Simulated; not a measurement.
# Formation energy and levels of the vacancy V_O in ThGeO4 (I4_1/amd), part 2 of 2

Charge states of V_O in ThGeO4 (I4_1/amd), set against the band edges. Model: a cell of 48 host atoms with 1 O taken out.

Place-levels on PBEsol runs: charge-transition levels and formation energies with image-charge correction and potential alignment at the atomic sites.

So far: Starting point; The runs of each charge state; place-levels, PBEsol.

## 3. place-levels, PBEsol (continued)

Levels between the charges placed, in eV above the valence top:

|  | gap (eV) | (+2/+1) | (+1/0) | (0/−1) |
| --- | --- | --- | --- | --- |
| PBEsol | 3.90 | 1.90 | 1.12 | 3.95 |

Corrections by state:

| charge | moment (μB) | image terms and alignment (eV) | band filling (eV) | ε used | over the lowest of its charge, as the program ranks them, band filling apart (eV) |
| --- | --- | --- | --- | --- | --- |
| +2 | 0.0 | 0.168 | - | principal values (13.71, 14.55, 14.55) | 0.000 |
| +1 | 1.0 | 0.076 | - | principal values (13.71, 14.55, 14.55) | 0.000 |
| 0 | 0.0 | 0.000 | - | - | 0.000 |
| −1 | 1.0 | 0.238 | -0.535 | principal values (13.71, 14.55, 14.55) | 0.000 |

The charged structures listed were also run neutral, and place-levels reads from each pair, by the potential or the spins, how wide the charge is by which they differ; that can be the carrier of either run.

| charge | rms radius (Å) | spread where it is widest against the cell (Å) | wide from (Å) | reading |
| --- | --- | --- | --- | --- |
| +2 | 4.0 | 3.14 | 1.40 | wide |
| +1 | 1.6 | 0.96 | 1.40 | narrow |
| −1 | 4.2 | 2.45 | 1.40 | wide |

The neutral runs of these pairs need not share the spin of the lowest neutral state, and very wide values only mean spread over the cell.

From the program's caveats on the states, each cut to its opening words:

- charge +2: it parts from the run at its places by a charge that spreads by about 3.1 Å along one vector (1.4 Å or more is wide), by its potential at epsilon [3.93, 3.93, [...]
- charge +2: its alignment with the host at atomic sites is doubtful: the mean over the far sites moves by -0.1035 eV from their farther parts to their nearer, more than [...]
- charge +1 (1 μB): the far atoms show a dipole or second moment of the defect's charge, for which the correction takes or leaves out 1.245 eV: further moments aren't read, and [...]
- charge +1 (1 μB): its displacements don't fall off away from the defect: farther atoms stand 0.029 Å off the host's places
- charge −1 (1 μB): it parts from the run at its places by a charge that spreads by about 2.5 Å along one vector (1.4 Å or more is wide), by its potential at epsilon [3.93, 3.93, [...]
- charge −1 (1 μB): a band-filling correction moves a carrier to the host's band edge, which changes its energy by -0.535 eV
- charge −1 (1 μB): the host's ions (past the first shell or, of a walk that freed a part, those that it held) aren't shown at rest: they stand up to 0.149 Å off their sites, 1.13 [...]
- charge −1 (1 μB): the far atoms show a dipole or second moment of the defect's charge, for which the correction takes or leaves out 1.021 eV: further moments aren't read, and [...]
- charge −1 (1 μB): its moments are held at its close (magnetization.spin_locking), by a field of 0.190 eV a Bohr magneton, and its energy and levels are of the state that this [...]

Chemical potentials of the elements' reference phases, run alike. Formation energy by charge state (elemental references; gap 3.90 eV):

| charge | at valence top (eV) | at conduction bottom (eV) | correction included (eV) |
| --- | --- | --- | --- |
| +2 | 0.87 | 8.67 | 0.17 |
| +1 | 2.78 | 6.68 | 0.08 |
| 0 | 3.90 | 3.90 | 0.00 |
| −1 | 7.85 | 3.95 | -0.30 |

```json
{"Fermi level (eV)": "0.00", "lowest formation energy (eV)": "0.87"}
{"Fermi level (eV)": "0.35", "lowest formation energy (eV)": "1.58"}
{"Fermi level (eV)": "0.71", "lowest formation energy (eV)": "2.29"}
{"Fermi level (eV)": "1.06", "lowest formation energy (eV)": "3.00"}
{"Fermi level (eV)": "1.42", "lowest formation energy (eV)": "3.71"}
{"Fermi level (eV)": "1.77", "lowest formation energy (eV)": "3.90"}
{"Fermi level (eV)": "2.13", "lowest formation energy (eV)": "3.90"}
{"Fermi level (eV)": "2.48", "lowest formation energy (eV)": "3.90"}
{"Fermi level (eV)": "2.84", "lowest formation energy (eV)": "3.90"}
{"Fermi level (eV)": "3.19", "lowest formation energy (eV)": "3.90"}
{"Fermi level (eV)": "3.54", "lowest formation energy (eV)": "3.90"}
{"Fermi level (eV)": "3.90", "lowest formation energy (eV)": "3.90"}
```

## 4. Effect of the sampling

The relaxations' own energies give the levels at their sampling, for comparison.

The input, levels.relax_mesh.yaml:

```yaml
host:
  run: host.relax.run
  levels_from: { run: edges.relax.run }
states: [qm1_M1.relax.run, q0.relax.run, qp1_M1.relax.run, qp2.relax.run]
chemical_potentials:
  O:
    energy: -558.282649
    dataset: "<sha256 of the dataset>"
```

Command:

```console
dft place-levels levels.relax_mesh.yaml -- --threads 4 --pin off --max-ram 7536MiB
```

Log:

```text
[...]
formation energy of charge +2: +0.881 eV with the Fermi level at the valence edge
formation energy of charge +1: +2.731 eV with the Fermi level at the valence edge
formation energy of charge 0: +3.764 eV with the Fermi level at the valence edge
formation energy of charge -1: +7.740 eV with the Fermi level at the valence edge
  edges by pbesol of host.levels_from (edges.relax.run), its mesh sampled to repeats of 36.42 Å (the valence edge -0.002 eV and the conduction edge +0.000 eV from those of the host's own run), gap 3.899 eV; the host is sampled to repeats of 9.75 Å
[... the lines on each state left out ...]
```

Elapsed: 0.16 s, on 4 threads of Arm Neoverse V1, shared host.

Levels between neighbouring charges, in eV above the valence top:

|  | gap (eV) | (+2/+1) | (+1/0) | (0/−1) |
| --- | --- | --- | --- | --- |
| the zone centre alone | 3.90 | 1.85 | 1.03 | 3.98 |
| a 2×2×2 shifted mesh | 3.90 | 1.90 | 1.12 | 3.95 |

Going from the zone centre alone to a 2×2×2 shifted mesh moves the levels that carry no band-filling term by up to 0.09 eV and formation energies against the elements by up to 0.14 eV; band-filling terms, which differ between samplings, are in these energies.

## 5. What a wrong or other choice does

In this try the input is made faulty on purpose, to show what that does.

A choice is tested by changing it alone.

levels.try0.yaml is levels.point.yaml with these lines changed:

```diff
-epsilon: [3.93, 3.93, 4.27]
-static_epsilon: [14.55, 14.55, 13.71]
+epsilon: 1.0001
+static_epsilon: 1.0001
```

Command:

```console
dft place-levels levels.try0.yaml -- --threads 4 --pin off --max-ram 7536MiB
```

Log:

```text
(+2/+1) 1.818 eV beneath the valence edge (-2.433 eV without the band-filling correction), in the valence band
(+1/0) 0.301 eV beneath the valence edge, in the valence band
[...]
formation energy of charge +2: +6.020 eV with the Fermi level at the valence edge
formation energy of charge +1: +4.202 eV with the Fermi level at the valence edge
formation energy of charge 0: +3.901 eV with the Fermi level at the valence edge
formation energy of charge -1: +7.850 eV with the Fermi level at the valence edge
vertical -1 to 0: no energy, since no alignment is typed
vertical +1 to 0: no energy, since no alignment is typed
vertical +2 to 0: no energy, since no alignment is typed
[...]
[... the lines on each state left out ...]
```

Elapsed: 0.45 s, on 4 threads of Arm Neoverse V1, shared host.

The change: no screening of the image charge.

Levels in eV above the valence top; the changed ones are not the defect's:

|  | gap (eV) | (+2/+1) | (+1/0) | (0/−1) |
| --- | --- | --- | --- | --- |
| changed | 3.90 | -1.82 | -0.30 | 3.95 |
| as set up | 3.90 | 1.90 | 1.12 | 3.95 |

The largest shift is 3.72 eV, band-filling terms included.

## 6. What came out

```yaml
gap_of_the_host: 3.90 eV (PBEsol)
level_plus_2_plus_1: 1.90 eV above the valence top, not a change between lowest states
level_plus_1_over_0: 1.12 eV above the valence top, not a change between lowest states
level_0_minus_1: 3.95 eV above the valence top, past the conduction bottom (4.48 eV above the valence top without the band-filling term)
level_plus_2_over_0: 1.51 eV above the valence top
lowest_of_the_charges_placed_just_above_the_valence_top_0p02_ev: +2
lowest_of_the_charges_placed_just_below_the_conduction_bottom_0p02_ev: 0
lowest_formation_energy_at_mid_gap_of_the_charges_run_elemental_references: 3.90 eV
```

**Reading.** Of the charges placed (−1, 0, +1 and +2), the lowest changes at 1.51 eV (+2/0) above the valence top, in a gap of 3.90 eV. (+2/0) passes over charge +1, which lies 0.39 eV above the two there; a lower structure or spin state of it, if missed, would change that. Charges above +2 were not placed, so these runs say nothing of levels that involve them. States placed: +2 at 0 μB; +1 at 1 μB; 0 at 0 μB; −1 at 1 μB. Other spin states or structures, where not listed, weren't placed. The program finds carriers beyond a band edge of the host and adds a band-filling term at charge −1 (-0.54 eV); steps to such a charge show no bound level, and a defect level inside a band would be read the same way. Going from the zone centre alone to a 2×2×2 shifted mesh moves the levels that carry no band-filling term by up to 0.09 eV and formation energies against the elements by up to 0.14 eV; band-filling terms, which differ between samplings, are in these energies. The program doubts the alignment of potentials for at least one state, a sign that the cell is small. Limits: PBEsol makes the gap too small and tends to spread out bound carriers; where a gas molecule sets a chemical potential or the host's formation energy, its binding is uncorrected; spin–orbit coupling, which can matter with heavy atoms, is left out; force components of up to 0.30 eV/Å remain in a run at the final settings.

[Logs are printed without paths, hosts, clocks, repeated set-up lines and the standing remarks that a program may print on its own settings, such as how far it seeks lower states.]

[Hosts, paths, dates, database ids (printed as entryN), source tags and the programs' standing remarks are cut or masked in the printed files.]

[Where a table of states has a column of steps, it counts the stored structures, which are thinned; the runs took as many ionic steps or more.]

[A defect's name tells the site on which it was built; relaxed atoms can leave that site.]

[For some hosts the program warned that the k-mesh of the response run may be too coarse for force constants and the static dielectric constant; such warnings are not shown here.]
